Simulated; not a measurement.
**P (layers cut from the bulk crystal): converging the G0W0 gap**

How do accuracy and time trade against each other in G0W0 on P (layers cut from the bulk crystal)?

Calculated with an electronic-structure code; G0W0 on PBE, plane waves, PAW.

### 1. The structure

The cell holds 4 atoms: 4 P. Cell: a = 4.440 Å, b = 3.297 Å, c = 27.400 Å, α = 90.0°, β = 90.0°, γ = 90.0°. It derives from P. Vacuum lies along c.

Structure file:

```cif
data_structure
_symmetry_space_group_name_H-M 'P 1'
_symmetry_Int_Tables_number 1
_cell_length_a 4.4397
_cell_length_b 3.2973
_cell_length_c 27.4000
_cell_angle_alpha 90.000
_cell_angle_beta 90.000
_cell_angle_gamma 90.000
_cell_volume 401.11
loop_
_atom_site_label
_atom_site_type_symbol
_atom_site_fract_x
_atom_site_fract_y
_atom_site_fract_z
_atom_site_occupancy
P1 P 0.41751 0.39838 0.46128 1
P2 P 0.08249 0.89838 0.46128 1
P3 P 0.91751 0.89838 0.53872 1
P4 P 0.58249 0.39838 0.53872 1
```

The structure was relaxed with PBE-D3(BJ). The runs that relaxed it are not among those shown. The default PAW set here is soft_1. Its files were made with PBE. The Coulomb interaction is cut off across the vacuum.

### 2. 107 empty bands, screening to 24 eV

G0W0 replaces the xc potential by the self-energy, built once from these orbitals. Only a window of levels is corrected, while the sums run over the empty bands that the input names.

Input file input.yaml:

```yaml
crystal:
  lattice:
    - [4.4396593299, 0.0, 0.0]
    - [0.0, 3.2973472277, 0.0]
    - [0.0, 0.0, 27.4]
  atoms:
    - { symbol: P, position: [0.4175149717, 0.3983795, 0.4612761587] }
    - { symbol: P, position: [0.0824850283, 0.8983795, 0.4612761587] }
    - { symbol: P, position: [0.9175149717, 0.8983795, 0.5387238413] }
    - { symbol: P, position: [0.5824850283, 0.3983795, 0.5387238413] }
  periodic: [true, true, false]
kpoints:
  mp_grid: { grid: [6, 8, 1] }
hamiltonian:
  xc: pbe
  pseudopotentials: { kind: paw, paw: { folder: "./paw" } }
scf:
  occupations: { method: fixed }
gw:
  n_empty_bands: 107
  ecut_chi: 24.0
  qp_bands: [v2, c2]
  qp_kpoints: band_edges
  screening: { model: contour_deformation }
```

On the command line:

```
dft run input.yaml --threads 3 --pin off --max-ram 92160MiB --backend cuda --events-out ev --progress --plain --runs-dir out --devices 1 --max-vram 13GiB
```

Numbers of over 12 decimals in the logs are rounded to 6 here.

What it wrote:

```text
GPUs: using 1 of 1 available (devices: 1).
Engine: dft, x86_64-unknown-linux-gnu
Pseudopotentials: kind: paw
Pseudopotential: P, paw, valence charge 5, recommended cutoff 420 eV (normal), <dir>
Functional definition: PBE
  parameter kappa = 0.804
  parameter beta = 0.066725
  exchange = pbe_x(kappa = kappa, mu = beta*pi^2/3)
  correlation = pbe_c(beta = beta)
device memory: the entry about to start is reckoned to put 1.5 GiB on a device that reports 70.1 GiB free (of which the cap on the GPU budget leaves the run 13.0 GiB)
GPU FFT provider: cuFFT
GPU libraries: cuBLAS 13.8.2, cuFFT 12.4.0, cuSOLVER 12.3.4
Crystal: 4 atoms, lattice volume = 401.111 Å³
Basis set: ecut = 420 eV, 7891 PW (Γ)
Bands: 14, of which v1, the nominal top of the filled ones, is band 10 counted from 1 (9 counted from 0)
Symmetry: 8 space group operations
Space group: Pmna (ITA 53), of the structure as read, at distance tolerance 7.4e-5 Å
k-points: 20 of 48
Non-local potential: P, projectors of the file, l = 0: 2, l = 1: 2, l = 2: 1
PAW form: soft (Blöchl's): semilocal exchange-correlation on the pseudo side does not see the compensation charge
PAW one-centre angular grid: P, 110 points (default); XC on 64 Gauss nodes
Initial density: superposition of atomic densities (neutral atoms: chi_scale 0, normalization atom)
Initial wavefunctions: pseudopotential atomic-orbital guess
GPU buffer pool allocated for 138240 grid points (all kernels)
GPU transforms: local potential and band sums: pruned to the plane-wave sphere, on 30×24×192
Functional: x = pbe(κ = 0.804, μ = 0.219515), c = pbe(β = 0.066725)
SCF iter   1: F=—  HF=-3022.838823 eV  |F-HF|=—  |Δ(HF+E_count)|=         —  Δρ=1.74e-2  dr2=8.94e-1  ethr=3.10e-3  ⟨swp⟩=8.0  Hψ=2243  notcnv=0  defer=39
preconditioner: auto → Resta (q_TF=auto, 1.655 Å⁻¹)  ε∞=1.9  [insulator: Δε(μ)=0.891 eV  Ē_g=8.934 eV  n_scr=28 (ndim 8)  ℏωp=8.3 eV  f_vac=0.742  ε∞_Penn≈1.9  vacuum switching on, ρ_ref=5.8e-3 e/Å³]
SCF iter   2: F=—  HF=-3022.663699 eV  |F-HF|=—  |Δ(HF+E_count)|=   1.75e-1  Δρ=9.00e-3  dr2=2.31e-1  ethr=3.10e-3  ⟨swp⟩=1.4  Hψ=451  notcnv=0  defer=38
SCF iter   3: F=—  HF=-3022.629564 eV  |F-HF|=—  |Δ(HF+E_count)|=   3.41e-2  Δρ=1.03e-3  dr2=5.43e-3  ethr=1.16e-3  ⟨swp⟩=3.2  Hψ=607  notcnv=0  defer=39
SCF iter   4: F=—  HF=-3022.628008 eV  |F-HF|=—  |Δ(HF+E_count)|=   1.56e-3  Δρ=4.98e-4  dr2=1.72e-3  ethr=2.72e-5  ⟨swp⟩=3.8  Hψ=761  notcnv=0  defer=40
SCF iter   5: F=—  HF=-3022.627361 eV  |F-HF|=—  |Δ(HF+E_count)|=   6.47e-4  Δρ=1.82e-4  dr2=2.36e-4  ethr=8.58e-6  ⟨swp⟩=3.1  Hψ=537  notcnv=0  defer=40
SCF iter   6: F=—  HF=-3022.627271 eV  |F-HF|=—  |Δ(HF+E_count)|=   9.02e-5  Δρ=1.77e-5  dr2=2.76e-6  ethr=1.18e-6  ⟨swp⟩=3.5  Hψ=662  notcnv=0  defer=40
SCF iter   7: F=—  HF=-3022.627271 eV  |F-HF|=—  |Δ(HF+E_count)|=   4.35e-8  Δρ=5.70e-6  dr2=3.12e-7  ethr=1.38e-8  ⟨swp⟩=3.6  Hψ=716  notcnv=0  defer=40
SCF iter   8: F=-3022.627271 eV  HF=-3022.627271 eV  |F-HF|=1.41e-8  |Δ(HF+E_count)|=   6.23e-8  Δρ=1.86e-6  dr2=2.30e-8  ethr=5.00e-10  ⟨swp⟩=12.7  Hψ=1943  notcnv=0
SCF 1 converged in 8 iterations: F = -3022.627271 eV  dr2 = 2.30e-8
  greatest PAW one-centre occupation: 0.807 electrons in one spin orbital (limit 2), on the P atom at site 1 (counted from 0), in its partial waves of l = 0
device memory: the entry about to start is reckoned to put 1.5 GiB (of the 1.6 GiB reckoned in all, the device holds 0.2 GiB already) on a device that reports 69.4 GiB free (of which the cap on the GPU budget leaves the run 12.8 GiB)
NSCF: frozen V_eff on 20 k-points, pencils in batches of 32, up to order 56
the band table was solved once the SCF had ended and its energy, with any forces and stress, was formed, with the checks that follow a solve (2860 applications of the Hamiltonian). They found nothing against the state; the energy, forces and stress were not computed again (output.eigenvalues in the input reference)
device memory: the entry about to start is reckoned to put 4.3 GiB on a device that reports 69.5 GiB free (of which the cap on the GPU budget leaves the run 13.0 GiB)
NSCF: frozen V_eff on 20 k-points
G₀W₀ screening: q 1/20
[... further progress lines ...]
SCF converged after 8 iterations
Free energy (F): -3022.627271 eV
Harris-Foulkes:  -3022.627271 eV  (|F-HF|=1.41e-8)
Internal energy: -3022.627271 eV  (E = F + TS)
E sigma→0 (E₀):  -3022.627271 eV
Fermi energy:    -4.918499 eV
--- Per-component energies (eV) ---
  E_band       = -222.588896
  E_kinetic    = 273.340639
  E_local      = -13750.929041  (includes V_loc(G=0)·N_el)
  E_nonlocal   = 130.248115
  E_hartree    = 6698.895951
  E_xc         = -290.292669
  E_vxc        = -242.255380  (∫ρ·V_xc dr)
  E_paw        = -2232.616079  (= ΣΔE_a)
  E_vpaw       = -30.778009  (= ΣTr[D̂ρ^β])
  E_aug_tail   = -0.000001  (compensation charges beyond the density's cutoff)
  E_ewald      = 6148.725814
  E_smearing   = -0.000000  (= −TS)
  E_closure    = 0.000000  (closes the sum)
  Σ components = -3022.627271   (vs F -3022.627271, Δ=0.00e0)
--- Band table (eV; the first three rows and the last of 20) ---
  k-point 0: bands = [... 6 lower, -8.3995, -6.7887, -6.7004, -4.9185, -4.1812, -3.3744, -2.2251, -1.4837]
  k-point 1: bands = [... 6 lower, -9.2619, -7.5166, -6.7007, -4.9762, -4.0019, -2.4108, -1.9647, -1.0124]
  k-point 2: bands = [... 6 lower, -8.9713, -7.8883, -6.6104, -5.3911, -3.6761, -3.4786, -1.6639, -1.3134]
  k-point 19: bands = [... 6 lower, -9.7806, -9.7806, -6.2208, -6.2208, -2.5187, -2.5187, -0.6777, -0.6777]
--- G₀W₀: contour deformation, 6 samples at zero and on the imaginary axis and 1 off it, 48 q-points, 107 empty bands' worth ---
  eigenvalues of the whole cell's RPA ε∞ on this k-mesh (on a slab, of 1 + 4πα/V) = 1.1601, 3.2950, 6.3555; static W/v taken at q = 0 is 0.440777
  bands read: the sum over 117 bands ends inside a degenerate multiplet in 8 slots, whose members it reads at an even weight; the widest, k=4: bands 117 to 118 (counted from 1) at 1/2 each
  gw.qp_kpoints: band_edges: 13 of 20 stored k-points solved, in 2 passes; an edge of the gap read off the rows below is read off those points alone
    valence top: of the k-points left out ik 11 came nearest to being solved in a further pass, in band 10 (counted from 1, as in the quasiparticle table): it holds the edge there only if its correction is more favourable than any solved in that band by at least 0.646 eV; those differ by 0.181 eV
    conduction bottom: of the k-points left out ik 7 came nearest to being solved in a further pass, in band 11 (counted from 1, as in the quasiparticle table): it holds the edge there only if its correction is more favourable than any solved in that band by at least 0.856 eV; those differ by 0.698 eV
  `?` marks the rows in doubt; gw_qp.tsv's column doubts and the gw_qp event give each row's grounds
    ik  band        ε_KS         Σx   Σc(E_QP)       V_xc       Z   E_QP_lin       E_QP  E_QP is
     0     9     -6.7004   -16.9133     2.0783   -15.0172  0.7006    -6.5208    -6.5182  root
     0    10     -4.9185   -15.1075     1.4925   -13.7547  0.7030    -4.7803    -4.7788  root
     0    11     -4.1812    -7.7239    -2.7218   -11.2880  0.7123    -3.4308    -3.3389  root
     0    12     -3.3744    -7.9057    -3.5512   -12.3604  0.7115    -2.3995    -2.4709  root ?
     1     9     -6.7007   -14.8485     2.3083   -12.4396  0.6709    -6.8024    -6.8014  root
     1    10     -4.9762   -15.4868     1.5977   -14.0320  0.7017    -4.8349    -4.8333  root
     1    11     -4.0019    -7.6783    -3.0170   -11.3498  0.7113    -3.2323    -3.3475  root ?
     1    12     -2.4108    -8.6782    -3.4658   -13.4397  0.6904    -1.3336    -1.1151  root ?
     2     9     -6.6104   -15.2853     2.3038   -12.9266  0.6787    -6.6657    -6.6654  root
     2    10     -5.3911   -15.6273     1.7616   -13.9792  0.6968    -5.2787    -5.2777  root
     2    11     -3.6761    -8.1720    -3.3120   -12.2966  0.7099    -2.7825    -2.8635  root ?
     2    12     -3.4786    -7.6076    -3.2963   -11.5828  0.7068    -2.6539    -2.7998  root ?
     3     9     -6.9353   -15.3692     2.2720   -13.0682  0.6719    -6.9644    -6.9643  root
     3    10     -6.1937   -15.4650     2.0098   -13.4933  0.6836    -6.1557    -6.1555  root
     3    11     -3.8494    -7.9142    -3.1211   -11.6972  0.7124    -3.0617    -3.1875  root ?
     3    12     -3.1608    -7.2430    -3.6575   -11.5928  0.7083    -2.2933    -2.4686  root ?
     4     9     -6.9476   -15.2423     2.2443   -12.9704  0.6663    -6.9753    -6.9752  root
     4    10     -6.9476   -15.2423     2.2443   -12.9704  0.6663    -6.9753    -6.9752  root
     4    11     -3.6360    -7.9576    -3.4206   -12.1669  0.7094    -2.7623    -2.8473  root ?
     4    12     -3.6360    -7.9576    -3.4206   -12.1669  0.7094    -2.7623    -2.8473  root ?
     5     9     -6.0637   -15.3119     2.0041   -13.3068  0.6861    -6.0648    -6.0648  root
     5    10     -5.7931   -14.7326     1.6275   -13.1734  0.6880    -5.7252    -5.7248  root
     5    11     -3.4351    -7.8421    -2.9360   -11.4192  0.7057    -2.6884    -2.7940  root ?
     5    12     -3.2424    -7.7021    -3.6039   -12.2407  0.7106    -2.2548    -2.3077  root ?
     6     9     -6.1063   -15.4782     2.0727   -13.4167  0.6876    -6.0951    -6.0951  root
     6    10     -5.7490   -14.9984     1.6827   -13.3917  0.6888    -5.6736    -5.6730  root
     6    11     -3.3500    -7.7832    -3.0446   -11.4814  0.7043    -2.5788    -2.6964  root ?
     6    12     -2.4803    -8.4892    -3.3793   -13.1349  0.6946    -1.4439    -1.2139  root ?
     8     9     -6.9378   -15.2504     2.3604   -12.8276  0.6696    -7.0004    -7.0001  root
     8    10     -6.0996   -15.4149     1.9788   -13.4764  0.6852    -6.0595    -6.0593  root
     8    11     -3.4340    -8.1883    -3.4120   -12.2947  0.7086    -2.5615    -2.7397  root ?
     8    12     -2.9507    -8.1593    -3.5026   -12.3613  0.6977    -2.0559    -2.2512  root ?
     9     9     -6.4741   -15.5550     2.2288   -13.3152  0.6803    -6.4851    -6.4851  root
     9    10     -6.4741   -15.5550     2.2288   -13.3152  0.6803    -6.4851    -6.4851  root
     9    11     -3.6524    -7.6323    -3.4488   -11.7663  0.7115    -2.8062    -2.9672  root ?
     9    12     -3.6524    -7.6323    -3.4488   -11.7663  0.7115    -2.8062    -2.9672  root ?
    10     9     -6.9317   -15.3322     2.3713   -12.9341  0.6546    -6.9587    -6.9586  root
    10    10     -5.1943   -15.8167     1.7377   -14.2328  0.7040    -5.0423    -5.0405  root
    10    11     -3.0227    -9.3733    -3.2875   -13.9996  0.7099    -1.9195    -1.6839  root ?
    10    12     -3.0024    -7.9861    -3.5199   -12.3957  0.7065    -2.0339    -2.1127  root ?
    13     9     -6.8309   -15.1437     2.3714   -12.6980  0.6689    -6.9056    -6.9052  root
    13    10     -6.0306   -15.5399     2.1165   -13.4418  0.6874    -6.0122    -6.0122  root
    13    11     -3.0670    -7.9318    -3.5772   -12.2104  0.7048    -2.1685    -2.3655  root ?
    13    12     -2.2940    -7.4079    -3.6769   -11.9411  0.6928    -1.3570    -1.4377  root ?
    16     9     -5.8260   -15.9415     1.9450   -14.1189  0.6961    -5.7050    -5.7036  root
    16    10     -5.8260   -15.9415     1.9450   -14.1189  0.6961    -5.7050    -5.7036  root
    16    11     -2.2045    -8.7565    -3.5225   -13.6153  0.6932    -1.0954    -0.8683  root ?
    16    12     -2.2045    -8.7565    -3.5225   -13.6153  0.6932    -1.0954    -0.8683  root ?
    19     9     -6.2208   -15.4932     2.2261   -13.2444  0.6823    -6.2435    -6.2435  root
    19    10     -6.2208   -15.4932     2.2261   -13.2444  0.6823    -6.2435    -6.2435  root
    19    11     -2.5187    -7.4330    -3.5886   -11.8557  0.7001    -1.5948    -1.6847  root ?
    19    12     -2.5187    -7.4330    -3.5886   -11.8557  0.7001    -1.5948    -1.6847  root ?
```

Run time: 30 s. Hardware: 1 × NVIDIA H100 80GB HBM3 (shared by 6 runs) with 3 threads of AMD EPYC 7R13 (Zen 3), shared host; peak memory 1.5 GiB; 18 s of CPU time.

This step gave:

```
bands summed                                 : 117
plane waves in the screening matrix          : 117
q-points in the mesh                         : 48
G0W0 gap on the mesh                         : 1.431 eV
k of the valence top                         : 0, 0, 0
k of the conduction bottom                   : 0, 0.125, 0
starting gap on the mesh                     : 0.7373 eV
Z at the valence top                         : 0.7030
Z at the conduction bottom                   : 0.7113
least direct G0W0 gap on the computed points : 1.440 eV
```

The gap on the mesh goes from 0.74 eV to 1.43 eV, a correction of +0.69 eV, though a band edge has moved to another state. The program marks an edge row as in doubt.

### 3. 302 empty bands, screening to 48 eV

Another rung: the empty bands reach about as high as the screening cutoff, so the two stay in balance.

Edit input.yaml of step 2 so:

```diff
@@ -19,4 +19,4 @@
 gw:
-  n_empty_bands: 107
-  ecut_chi: 24.0
+  n_empty_bands: 302
+  ecut_chi: 48.0
   qp_bands: [v2, c2]
```

What it wrote:

```text
GPUs: using 1 of 1 available (devices: 1).
[...]
GPU FFT provider: cuFFT
GPU libraries: cuBLAS 13.8.2, cuFFT 12.4.0, cuSOLVER 12.3.4
Crystal: 4 atoms, lattice volume = 401.111 Å³
Basis set: ecut = 420 eV, 7891 PW (Γ)
Bands: 14, of which v1, the nominal top of the filled ones, is band 10 counted from 1 (9 counted from 0)
Symmetry: 8 space group operations
[...]
k-points: 20 of 48
[...]
GPU buffer pool allocated for 138240 grid points (all kernels)
[...]
SCF iter   1: F=—  HF=-3022.838823 eV  |F-HF|=—  |Δ(HF+E_count)|=         —  Δρ=1.74e-2  dr2=8.94e-1  ethr=3.10e-3  ⟨swp⟩=8.0  Hψ=2243  notcnv=0  defer=39
[...]
SCF iter   8: F=-3022.627271 eV  HF=-3022.627271 eV  |F-HF|=1.41e-8  |Δ(HF+E_count)|=   6.23e-8  Δρ=1.86e-6  dr2=2.30e-8  ethr=5.00e-10  ⟨swp⟩=12.7  Hψ=1943  notcnv=0
SCF 1 converged in 8 iterations: F = -3022.627271 eV  dr2 = 2.30e-8
[...]
NSCF: frozen V_eff on 20 k-points, pencils in batches of 32, up to order 56
[...]
NSCF: frozen V_eff on 20 k-points
G₀W₀ screening: q 1/20
[... further progress lines ...]
SCF converged after 8 iterations
Free energy (F): -3022.627271 eV
[...]
Internal energy: -3022.627271 eV  (E = F + TS)
E sigma→0 (E₀):  -3022.627271 eV
Fermi energy:    -4.918499 eV
[...]
--- Band table (eV; the first three rows and the last of 20) ---
  k-point 0: bands = [... 6 lower, -8.3995, -6.7887, -6.7004, -4.9185, -4.1812, -3.3744, -2.2251, -1.4837]
  k-point 1: bands = [... 6 lower, -9.2619, -7.5166, -6.7007, -4.9762, -4.0019, -2.4108, -1.9647, -1.0124]
  k-point 2: bands = [... 6 lower, -8.9713, -7.8883, -6.6104, -5.3911, -3.6761, -3.4786, -1.6639, -1.3134]
  k-point 19: bands = [... 6 lower, -9.7806, -9.7806, -6.2208, -6.2208, -2.5187, -2.5187, -0.6777, -0.6777]
[...]
0     9     -6.7004   -16.9133     1.7852   -15.0172  0.6906    -6.8124    -6.8114  root
     0    10     -4.9185   -15.1075     1.1852   -13.7547  0.6921    -5.0886    -5.0861  root
     0    11     -4.1812    -7.7239    -3.0695   -11.2880  0.7050    -3.6492    -3.6866  root
     0    12     -3.3744    -7.9057    -3.8517   -12.3604  0.7036    -2.6974    -2.7714  root
     1     9     -6.7007   -14.8485     2.0733   -12.4396  0.6647    -7.0522    -7.0363  root
     1    10     -4.9762   -15.4868     1.2930   -14.0320  0.6903    -5.1402    -5.1379  root
     1    11     -4.0019    -7.6783    -3.1644   -11.3498  0.7039    -3.4555    -3.4948  root
     1    12     -2.4108    -8.6782    -4.1172   -13.4397  0.6809    -1.6660    -1.7665  root ?
     2     9     -6.6104   -15.2853     2.0525   -12.9266  0.6701    -6.9285    -6.9167  root
[...]
10    11     -3.0227    -9.3733    -3.9516   -13.9996  0.7008    -2.2216    -2.3480  root ?
[...]
16    11     -2.2045    -8.7565    -4.1938   -13.6153  0.6830    -1.4247    -1.5395  root ?
    16    12     -2.2045    -8.7565    -4.1938   -13.6153  0.6830    -1.4247    -1.5395  root ?
    19     9     -6.2208   -15.4932     1.9658   -13.2444  0.6729    -6.5130    -6.5039  root
    19    10     -6.2208   -15.4932     1.9658   -13.2444  0.6729    -6.5130    -6.5039  root
    19    11     -2.5187    -7.4330    -3.8449   -11.8557  0.6923    -1.8767    -1.9409  root
    19    12     -2.5187    -7.4330    -3.8449   -11.8557  0.6923    -1.8767    -1.9409  root
```

Run time: 36 s. Hardware: 1 × NVIDIA H100 80GB HBM3 (shared by 6 runs) with 3 threads; peak memory 2.2 GiB; 26 s of CPU time.

This step gave:

* bands summed: 312
* plane waves in the screening matrix: 309
* q-points in the mesh: 48
* G0W0 gap on the mesh: 1.400 eV
* k of the valence top: 0, 0, 0
* k of the conduction bottom: 0, 0, 0
* starting gap on the mesh: 0.7373 eV
* Z at the valence top: 0.6921
* Z at the conduction bottom: 0.7050
* least direct G0W0 gap on the computed points: 1.400 eV

Against the run with 6×8×1 mesh, 107 empty bands, screening to 24 eV, the gap moves by −0.03 eV.

### 4. 651 empty bands, screening to 80 eV

Edit input.yaml of step 3 so:

```diff
@@ -18,5 +18,6 @@
   occupations: { method: fixed }
+  convergence: { dr2_threshold: 1.0e-10 }
 gw:
-  n_empty_bands: 302
-  ecut_chi: 48.0
+  n_empty_bands: 651
+  ecut_chi: 80.0
   qp_bands: [v2, c2]
```

What it wrote:

```text
GPUs: using 1 of 1 available (devices: 1).
[...]
GPU FFT provider: cuFFT
GPU libraries: cuBLAS 13.8.2, cuFFT 12.4.0, cuSOLVER 12.3.4
Crystal: 4 atoms, lattice volume = 401.111 Å³
Basis set: ecut = 420 eV, 7891 PW (Γ)
Bands: 14, of which v1, the nominal top of the filled ones, is band 10 counted from 1 (9 counted from 0)
Symmetry: 8 space group operations
[...]
k-points: 20 of 48
[...]
1    12     -2.4106    -8.6782    -4.2616   -13.4397  0.6772    -1.8696    -1.9106  root
[...]
19     9     -6.2207   -15.4932     1.7666   -13.2443  0.6682    -6.7388    -6.7030  root
    19    10     -6.2207   -15.4932     1.7666   -13.2443  0.6682    -6.7388    -6.7030  root
    19    11     -2.5186    -7.4329    -3.9814   -11.8556  0.6893    -2.0491    -2.0773  root
    19    12     -2.5186    -7.4329    -3.9814   -11.8556  0.6893    -2.0491    -2.0773  root
[key lines of the parts left out:]
SCF converged after 10 iterations
Free energy (F): -3022.627271 eV
Fermi energy:    -4.918342 eV
```

Elapsed: 83 s, on 1 × NVIDIA H100 80GB HBM3 (shared by 6 runs) with 3 threads; peak memory 4.1 GiB; 1.9 min of CPU time.

This step gave:

| Item | Value |
| --- | --- |
| bands summed | 661 |
| plane waves in the screening matrix | 653 |
| G0W0 gap on the mesh | 1.513 eV |
| k of the valence top | 0, 0, 0 |
| k of the conduction bottom | 0, 0, 0 |
| starting gap on the mesh | 0.7373 eV |
| least direct G0W0 gap on the computed points | 1.513 eV |

Against the run with 6×8×1 mesh, 302 empty bands, screening to 48 eV, the gap moves by +0.11 eV.

(Part 1 of 2 ends here.)

[Paths, hosts, dates, memory and timing lines, banners, echoed tables and standing remarks are left out of the program output.]

[Logs are printed without paths, hosts, clocks, repeated set-up lines and the standing remarks that a program may print on its own settings, such as how far it seeks lower states.]

[Runs of the session that timed out or met a known fault of the program may be left out.]

[Cells called generated may have been cut or substituted from an entry of the Crystallography Open Database or the Materials Project.]

[Hosts, paths, dates, database ids (printed as entryN), source tags and the programs' standing remarks are cut or masked in the printed files.]
